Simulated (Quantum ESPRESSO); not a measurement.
# Calculated records

```xyz
2
Lattice="-2.163 0.000 2.163 0.000 2.163 2.163 -2.163 2.163 0.000" Properties=species:S:1:pos:R:3 pbc="T T T" subject="SiC (Moissanite 3C): modes at Γ and the response to a field" method="DFT LDA, scalar-relativistic, plane waves, PseudoDojo norm-conserving pseudopotentials" program="Quantum ESPRESSO 7.5" settings_of_one_run="cutoff 90 Ry, 12×12×12 k-mesh, fixed occupations, response threshold 1.00e-18, field response on, q point (0, 0, 0)" notes="These are harmonic frequencies at zero temperature: anharmonic shifts and linewidths and thermal expansion are left out." space_group_after_relaxation="F-43m" volume_per_atom="10.1 Å³" gap_on_the_k_mesh="1.31 eV" highest_optical_zone_centre_mode_no_lo_to_term="798.1 cm⁻¹" highest_mode_moved_by_the_lo_to_term="973.9 cm⁻¹" mean_high_frequency_dielectric_constant="6.88" largest_born_charge_in_size_third_of_the_trace="2.72 e" mean_static_dielectric_constant="10.2" imaginary_optical_modes_at_the_zone_centre_no_q_mesh_in_this_session="none"
Si    0.000    0.000    0.000
C    -1.081    1.081    1.081
```

Measured cost of this study's runs, whether or not they are used above (LDA, SiC, 2 atoms), on shared hosts:

| program | run | k-mesh | cutoff | hardware | runs | wall time |
| --- | --- | --- | --- | --- | --- | --- |
| Quantum ESPRESSO's pw.x | SCF | 8×8×8 | 90 Ry | 4 MPI ranks of Arm Neoverse V1 | 1 | 2.8 s |
| Quantum ESPRESSO's pw.x | cell relaxation | 10×10×10 | 108 Ry | 4 MPI ranks of Arm Neoverse V1 | 1 | 24 s |
| Quantum ESPRESSO's pw.x | SCF | 12×12×12 | 90 Ry | 4 MPI ranks of Arm Neoverse V1 | 5 | 6.5 to 8.9 s each |
| Quantum ESPRESSO's ph.x | phonons by linear response | 12×12×12 | 90 Ry | 4 MPI ranks of Arm Neoverse V1 | 5 | 61 to 63 s each |
| Quantum ESPRESSO's dynmat.x | zone-centre modes, IR and Raman | 12×12×12 | 90 Ry | 1 thread of Arm Neoverse V1 | 2 | 0.45 s each |

Each time is that of one step. Some steps read the files of earlier runs, which need not all be listed here.

[Host names and launcher messages were left out of these logs when they were recorded.]

[Logs are printed without paths, hosts, clocks, repeated set-up lines and the standing remarks that a program may print on its own settings, such as how far it seeks lower states.]

[Hosts, paths, dates, database ids (printed as entryN), source tags and the programs' standing remarks are cut or masked in the printed files.]
